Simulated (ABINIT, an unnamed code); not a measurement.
# Cs (Im-3m): electron-phonon coupling, part 3 of 6

How strong is the electron-phonon coupling in Cs (Im-3m)?

ABINIT 10.8.3; DFT PBE, scalar-relativistic, plane waves, PseudoDojo norm-conserving pseudopotentials.

So far. Step 3 (Relaxing the cell and atoms): The volume changes by +4.8 % in this run and stands +4.8 % from the first cell. The relaxed cell has a = 6.163 Å (conventional setting).

**7. Dispersion**

anaddb transforms the dynamical matrices to force constants and back along the path; points of the mesh come back as solved, but for the sum rule and, in polar crystals, the LO-TO term at Γ; the rest is interpolation.

Input file anaddb.abi:

```
ddb_filepath "all_DDB"
output_file "anaddb.abo"
outdata_prefix "anaddb"
ifcflag 1
ngqpt 6 6 6
nqshft 1
q1shft 0.0 0.0 0.0
asr 1
chneut 0
dipdip 0
dipquad 0
quadquad 0
enunit 0
eivec 0
nph1l 62
qph1l 
    0.0 0.0 0.0 1.0
    0.05 -0.05 0.05 1.0
    0.1 -0.1 0.1 1.0
    0.15 -0.15 0.15 1.0
    0.2 -0.2 0.2 1.0
    0.25 -0.25 0.25 1.0
    0.3 -0.3 0.3 1.0
    0.35 -0.35 0.35 1.0
    0.4 -0.4 0.4 1.0
    0.45 -0.45 0.45 1.0
    0.5 -0.5 0.5 1.0
    0.45 -0.45 0.5 1.0
    0.4 -0.4 0.5 1.0
    0.35 -0.35 0.5 1.0
    0.3 -0.3 0.5 1.0
    0.25 -0.25 0.5 1.0
    0.2 -0.2 0.5 1.0
    0.15 -0.15 0.5 1.0
    0.1 -0.1 0.5 1.0
    0.05 -0.05 0.5 1.0
    0.0 0.0 0.5 1.0
    0.0 0.0 0.45 1.0
    0.0 0.0 0.4 1.0
    0.0 0.0 0.35 1.0
    0.0 0.0 0.3 1.0
    0.0 0.0 0.25 1.0
    0.0 0.0 0.2 1.0
    0.0 0.0 0.15 1.0
    0.0 0.0 0.1 1.0
    0.0 0.0 0.05 1.0
    0.0 0.0 0.0 1.0
    0.025 0.025 0.025 1.0
    0.05 0.05 0.05 1.0
    0.075 0.075 0.075 1.0
    0.1 0.1 0.1 1.0
    0.125 0.125 0.125 1.0
    0.15 0.15 0.15 1.0
    0.175 0.175 0.175 1.0
    0.2 0.2 0.2 1.0
    0.225 0.225 0.225 1.0
    0.25 0.25 0.25 1.0
    0.275 0.175 0.275 1.0
    0.3 0.1 0.3 1.0
    0.325 0.025 0.325 1.0
    0.35 -0.05 0.35 1.0
    0.375 -0.125 0.375 1.0
    0.4 -0.2 0.4 1.0
    0.425 -0.275 0.425 1.0
    0.45 -0.35 0.45 1.0
    0.475 -0.425 0.475 1.0
    0.5 -0.5 0.5 1.0
    0.25 0.25 0.25 1.0
    0.225 0.225 0.275 1.0
    0.2 0.2 0.3 1.0
    0.175 0.175 0.325 1.0
    0.15 0.15 0.35 1.0
    0.125 0.125 0.375 1.0
    0.1 0.1 0.4 1.0
    0.075 0.075 0.425 1.0
    0.05 0.05 0.45 1.0
    0.025 0.025 0.475 1.0
    0.0 0.0 0.5 1.0
```

Input file mrgddb.in:

```
all_DDB
merged
16
dfpt_gammao_DDB
dfpt_qo_DS1_DDB
dfpt_qo_DS2_DDB
dfpt_qo_DS3_DDB
dfpt_qo_DS4_DDB
dfpt_qo_DS5_DDB
dfpt_qo_DS6_DDB
dfpt_qo_DS7_DDB
dfpt_qo_DS8_DDB
dfpt_qo_DS9_DDB
dfpt_qo_DS10_DDB
dfpt_qo_DS11_DDB
dfpt_qo_DS12_DDB
dfpt_qo_DS13_DDB
dfpt_qo_DS14_DDB
dfpt_qo_DS15_DDB
```

The run is started by

```bash
> mrgddb < mrgddb.in > mrgddb.log
> OMP_NUM_THREADS=1 anaddb anaddb.abi > anaddb.log
```

Numbers of over 12 decimals in the logs are rounded to 6 here.

anaddb.abo, the main output file:

```text
[banners, grids, parts of the stress and lines that vanish by symmetry left out]
-outvars_anaddb: echo values of input variables ----------------------

 Flags :
[...]
Phonon wavevector (reduced coordinates) :  0.00000  0.00000  0.00000
 Phonon energies in Hartree :
[...]
Phonon frequencies in cm-1    :
-  0.000000E+00  0.000000E+00  0.000000E+00
[...]
Phonon wavevector (reduced coordinates) :  0.05000 -0.05000  0.05000
 Phonon energies in Hartree :
[...]
Phonon frequencies in cm-1    :
-  4.727849E+00  4.727849E+00  5.594953E+00
[...]
Phonon wavevector (reduced coordinates) :  0.10000 -0.10000  0.10000
 Phonon energies in Hartree :
[...]
Phonon frequencies in cm-1    :
-  9.415085E+00  9.415085E+00  1.107968E+01
[...]
Phonon wavevector (reduced coordinates) :  0.15000 -0.15000  0.15000
 Phonon energies in Hartree :
[...]
Phonon frequencies in cm-1    :
-  1.396172E+01  1.396172E+01  1.613770E+01
  Phonon wavevector (reduced coordinates) :  0.20000 -0.20000  0.20000
 Phonon energies in Hartree :
[...]
Phonon frequencies in cm-1    :
-  1.824959E+01  1.824959E+01  2.044618E+01
  Phonon wavevector (reduced coordinates) :  0.25000 -0.25000  0.25000
 Phonon energies in Hartree :
[...]
Phonon frequencies in cm-1    :
-  2.218787E+01  2.218787E+01  2.395350E+01
  Phonon wavevector (reduced coordinates) :  0.30000 -0.30000  0.30000
 Phonon energies in Hartree :
[...]
Phonon frequencies in cm-1    :
-  2.567990E+01  2.567990E+01  2.682040E+01
  Phonon wavevector (reduced coordinates) :  0.35000 -0.35000  0.35000
 Phonon energies in Hartree :
[...]
Phonon frequencies in cm-1    :
-  2.859349E+01  2.859349E+01  2.917372E+01
  Phonon wavevector (reduced coordinates) :  0.40000 -0.40000  0.40000
 Phonon energies in Hartree :
[...]
Phonon frequencies in cm-1    :
-  3.079219E+01  3.079219E+01  3.100609E+01
  Phonon wavevector (reduced coordinates) :  0.45000 -0.45000  0.45000
 Phonon energies in Hartree :
[...]
Phonon frequencies in cm-1    :
-  3.216572E+01  3.216572E+01  3.220883E+01
  Phonon wavevector (reduced coordinates) :  0.50000 -0.50000  0.50000
 Phonon energies in Hartree :
[...]
Phonon frequencies in cm-1    :
-  3.263425E+01  3.263425E+01  3.263425E+01
  Phonon wavevector (reduced coordinates) :  0.45000 -0.45000  0.50000
 Phonon energies in Hartree :
[...]
Phonon frequencies in cm-1    :
-  3.215294E+01  3.239982E+01  3.266759E+01
  Phonon wavevector (reduced coordinates) :  0.40000 -0.40000  0.50000
 Phonon energies in Hartree :
[...]
Phonon frequencies in cm-1    :
-  3.075535E+01  3.171253E+01  3.276855E+01
  Phonon wavevector (reduced coordinates) :  0.35000 -0.35000  0.50000
 Phonon energies in Hartree :
[...]
Phonon frequencies in cm-1    :
-  2.856336E+01  3.062166E+01  3.294151E+01
[...]
Phonon wavevector (reduced coordinates) :  0.17500  0.17500  0.32500
 Phonon energies in Hartree :
[...]
Phonon frequencies in cm-1    :
-  1.993375E+01  2.514258E+01  3.048006E+01
  Phonon wavevector (reduced coordinates) :  0.15000  0.15000  0.35000
 Phonon energies in Hartree :
[...]
Phonon frequencies in cm-1    :
-  1.768710E+01  2.459744E+01  3.165811E+01
  Phonon wavevector (reduced coordinates) :  0.12500  0.12500  0.37500
 Phonon energies in Hartree :
[...]
Phonon frequencies in cm-1    :
-  1.537533E+01  2.396961E+01  3.266188E+01
  Phonon wavevector (reduced coordinates) :  0.10000  0.10000  0.40000
 Phonon energies in Hartree :
[...]
Phonon frequencies in cm-1    :
-  1.305848E+01  2.330700E+01  3.348727E+01
  Phonon wavevector (reduced coordinates) :  0.07500  0.07500  0.42500
 Phonon energies in Hartree :
[...]
Phonon frequencies in cm-1    :
-  1.082817E+01  2.266973E+01  3.413068E+01
  Phonon wavevector (reduced coordinates) :  0.05000  0.05000  0.45000
 Phonon energies in Hartree :
[...]
Phonon frequencies in cm-1    :
-  8.839411E+00  2.213061E+01  3.459011E+01
  Phonon wavevector (reduced coordinates) :  0.02500  0.02500  0.47500
 Phonon energies in Hartree :
[...]
Phonon frequencies in cm-1    :
-  7.365701E+00  2.176611E+01  3.486532E+01
  Phonon wavevector (reduced coordinates) :  0.00000  0.00000  0.50000
 Phonon energies in Hartree :
[...]
Phonon frequencies in cm-1    :
-  6.798928E+00  2.163683E+01  3.495693E+01
-
```

Numbers from this step:

```yaml
lowest_frequency_on_the_path: 0 cm⁻¹
```

Anaddb. Phonon branches along the path, in cm⁻¹:

```csv
point,branch 1,branch 2,branch 3
Γ,0,0,0
halfway,22,22,24
H,33,33,33
halfway,22,28,34
N,7,22,35
halfway,5,15,24
Γ,0,0,0
halfway,14,14,28
P,26,26,26
halfway,17,31,31
H,33,33,33
jump to P,26,26,26
halfway,15,24,33
N,7,22,35
```

The phonon branches as a text plot (rows in cm⁻¹):

```
     34 |                 *****                                **
     33 |          *******     *                        ***   *
     31 |         *   *         *            **      *** *   *
     30 |        *     **                   *      **   *   *
     28 |        *     *                       *  *
     27 |       *        *                 *     *         *
     26 |       *       * *                     *      *   **
     24 |     **                 *        *    *           * *
     23 |     **         * **                    *            **
     21 |                    ***              *       *         *
     20 |    *                  * *          *              *
     18 |    *            *              *        *          *
     17 |   *                               *        *
     15 |                        * *               *
     14 |   *                              *        *
     12 |                         *     *                     *
     11 |  *               *              *
      9 |  *                       **                          *
      8 |                   *            *                      *
      7 |                    ****   *  *
      5 | *                      *   *  *
      4 |                         ** *
      2 |                           *  *
      1 |*                           **
         Γ           H       N        Γ         P        H|P    N
```

All branches are real along the path.

**8. Sums over the zone**

Sums over the zone need many more wavevectors than were solved, so the interpolation is sampled on a dense mesh.

Input file anaddb.abi:

```
ddb_filepath "all_DDB"
output_file "anaddb.abo"
outdata_prefix "anaddb"
ifcflag 1
ngqpt 6 6 6
nqshft 1
q1shft 0.0 0.0 0.0
asr 1
chneut 0
dipdip 0
dipquad 0
quadquad 0
prtdos 2
ng2qpt 10 10 10
dosdeltae 4.5563e-06
ntemper 11
temperinc 100.0
tempermin 0.0
```

The run is started by

```bash
> OMP_NUM_THREADS=1 anaddb anaddb.abi > anaddb.log
```

anaddb.abo, the main output file:

```text
-outvars_anaddb: echo values of input variables ----------------------

 Flags :
     ifcflag         1
 Miscellaneous information :
         asr         1
      chneut         0
 Interatomic Force Constants Inputs :
      dipdip         0
     dipquad         0
    quadquad         0
      ifcana         0
      ifcout         0
 Description of grid 1 :
        brav         1
       ngqpt         6         6         6
      nqshft         1
      q1shft
                     0.00000000E+00  0.00000000E+00  0.00000000E+00
 Phonon DOS information :
   dosdeltae  4.55630000E-06
    dossmear  4.55633525E-06
 Description of grid 2 (Fourier interp. or BZ sampling):
      ng2qpt        10        10        10
      ngrids         4
      q2shft         0.00000000E+00  0.00000000E+00  0.00000000E+00

================================================================================

 read the DDB information and perform some checks

  ==== Info on the Cryst% object ====
 Real(R)+Recip(G) space primitive vectors, cartesian coordinates (Bohr,Bohr^-1):
 R(1)= -5.8234123  5.8234123  5.8234123  G(1)=  0.0000000  0.0858603  0.0858603
 R(2)=  5.8234123 -5.8234123  5.8234123  G(2)=  0.0858603  0.0000000  0.0858603
 R(3)=  5.8234123  5.8234123 -5.8234123  G(3)=  0.0858603  0.0858603  0.0000000
 Unit cell volume ucvol=  7.8993728E+02 bohr^3
 Angles (23,13,12)=  1.09471221E+02  1.09471221E+02  1.09471221E+02 degrees
 Time-reversal symmetry is present
 Reduced atomic positions [iatom, xred, symbol]:
    1)    0.0000000  0.0000000  0.0000000  Cs

 DDB file with 16 blocks has been read.

================================================================================

 Calculation of the interatomic forces

       Homogeneous q point set in the B.Z.
 Grid q points  :      216
 greater than 80, so only write 20 of them
  1)   0.00000000E+00  0.00000000E+00  0.00000000E+00
  2)   1.66666667E-01  0.00000000E+00  0.00000000E+00
  3)   3.33333333E-01  0.00000000E+00  0.00000000E+00
  4)   5.00000000E-01  0.00000000E+00  0.00000000E+00
  5)  -3.33333333E-01  0.00000000E+00  0.00000000E+00
  6)  -1.66666667E-01  0.00000000E+00  0.00000000E+00
  7)   0.00000000E+00  1.66666667E-01  0.00000000E+00
  8)   1.66666667E-01  1.66666667E-01  0.00000000E+00
  9)   3.33333333E-01  1.66666667E-01  0.00000000E+00
 10)   5.00000000E-01  1.66666667E-01  0.00000000E+00
 11)  -3.33333333E-01  1.66666667E-01  0.00000000E+00
 12)  -1.66666667E-01  1.66666667E-01  0.00000000E+00
 13)   0.00000000E+00  3.33333333E-01  0.00000000E+00
 14)   1.66666667E-01  3.33333333E-01  0.00000000E+00
 15)   3.33333333E-01  3.33333333E-01  0.00000000E+00
 16)   5.00000000E-01  3.33333333E-01  0.00000000E+00
 17)  -3.33333333E-01  3.33333333E-01  0.00000000E+00
 18)  -1.66666667E-01  3.33333333E-01  0.00000000E+00
 19)   0.00000000E+00  5.00000000E-01  0.00000000E+00
 20)   1.66666667E-01  5.00000000E-01  0.00000000E+00

 The interatomic forces have been obtained

================================================================================

 Calculation of phonon density of states

 Average speed of sound partial sums:     0.3683865512E-03 (at units)
-                                   =           0.8059 [km/s]

 Debye frequency from partial sums:     0.1553304323E-03 (Ha)
-                                 =     0.1022025148E+01 (THz)
-Debye temperature from partial sums:     0.4904947111E+02 (K)

 Average speed of sound:     0.2244939712E-03 (at units)
-                      =           0.4911 [km/s]

 Debye frequency from DOS:     0.9465803102E-04 (Ha)
-                        =     0.6228199246E+00 (THz)
-Debye temperature from DOS:     0.2989064209E+02 (K)

-
```

Read from the output:

```
share of modes beyond 3i cm⁻¹ on the dense interpolated mesh : 0
zero-point energy per atom                                   : 4.12 meV
heat capacity at 300 K                                       : 24.92 J/(mol atoms K)
vibrational entropy at 300 K                                 : 82.98 J/(mol atoms K)
```

The phonon density of states has structure finer than the step of the table below, so its rows give means over 5 cm⁻¹, whole bins alone (the curve runs from -30 to 65 cm⁻¹). Peaks (cm⁻¹: height): 14.0: 0.113, 22.0: 0.139, 32.0: 0.257.

Tetrahedra. Table of phonon density of states by wavenumber; means over each step:

```csv
wavenumber (cm⁻¹),phonon density of states (1/cm⁻¹/cell)
-5,0
0,7.2e-4
5,0.0143
10,0.0759
15,0.0974
20,0.0999
25,0.117
30,0.138
35,0.0510
40,0
```

Harmonic thermodynamic functions per atom, summed over the density of states scaled to three modes an atom; melting is ignored. Thermodynamic functions:

```
T (K)  F_vib (meV/atom)  S (J/mol-atom/K)  C_V (J/mol-atom/K)
    0              4.12                 0                   0
   50             -6.66             38.74               24.02
  100            -31.61             55.68               24.71
  200            -99.25             72.88               24.88
  300            -180.4             82.98               24.92
  400            -270.3             90.15               24.93
  500            -366.7             95.71               24.93
  600            -468.3             100.3               24.94
  700            -574.3             104.1               24.94
  800            -683.9             107.4               24.94
  900            -796.8             110.4               24.94
 1000            -912.6               113               24.94
```

At 300 K the heat capacity has reached 100 % of the Dulong-Petit value.

**9. Levels on a dense mesh**

The coupling is a sum over pairs of states at the Fermi level and needs a much denser mesh than the density does.

Input file nscf.abi:

```
# bands on a dense mesh
iscf -2
getden_filepath "gso_DEN"
tolwfr 1.0d-16
nbdbuf 2
prtwf 1

# basis, mesh and filling
ecut 19.0
ngkpt 12 12 12
nshiftk 1
shiftk 0.0 0.0 0.0
istwfk *1
occopt 7
tsmear 0.01
nband 10
nstep 100
diemac 1000000.0
prtebands 0
prtgsr 0

# cell and atoms
acell 10.08644598 10.08644598 10.08644598
rprim 
    -0.5773502692 0.5773502692 0.5773502692
    0.5773502692 -0.5773502692 0.5773502692
    0.5773502692 0.5773502692 -0.5773502692
ntypat 1
znucl 55
natom 1
typat 1
xred 
    0.0 0.0 0.0
pp_dirpath "./pseudo"
pseudos "Cs.upf"
```

The run is started by

```bash
> OMP_NUM_THREADS=1 mpirun -n 4 abinit nscf.abi > nscf.log
```

nscf.abo, the main output file:

```text
[banners, grids, parts of the stress and lines that vanish by symmetry left out]
- input  file    -> nscf.abi
- output file    -> nscf.abo
- root for input  files -> nscfi
[...]
Symmetries : space group Im -3 m (#229); Bravais cI (body-center cubic)
[...]
mpw =        3160          nfft =       64000          nkpt =          72
[...]
== DATASET  1 ==================================================================
[...]
cutoff_energies: {ecut:  19.0, pawecutdg:  -1.0, }
[...]
-outvars: echo values of variables after computation
            acell      1.0086445980E+01  1.0086445980E+01  1.0086445980E+01 Bohr
================================================================================
```

(Continued in part 4 of 6.)

[Host names and launcher messages were left out of these logs when they were recorded.]

[Logs are printed without paths, hosts, clocks, repeated set-up lines and the standing remarks that a program may print on its own settings, such as how far it seeks lower states.]

[Hosts, paths, dates, database ids (printed as entryN), source tags and the programs' standing remarks are cut or masked in the printed files.]
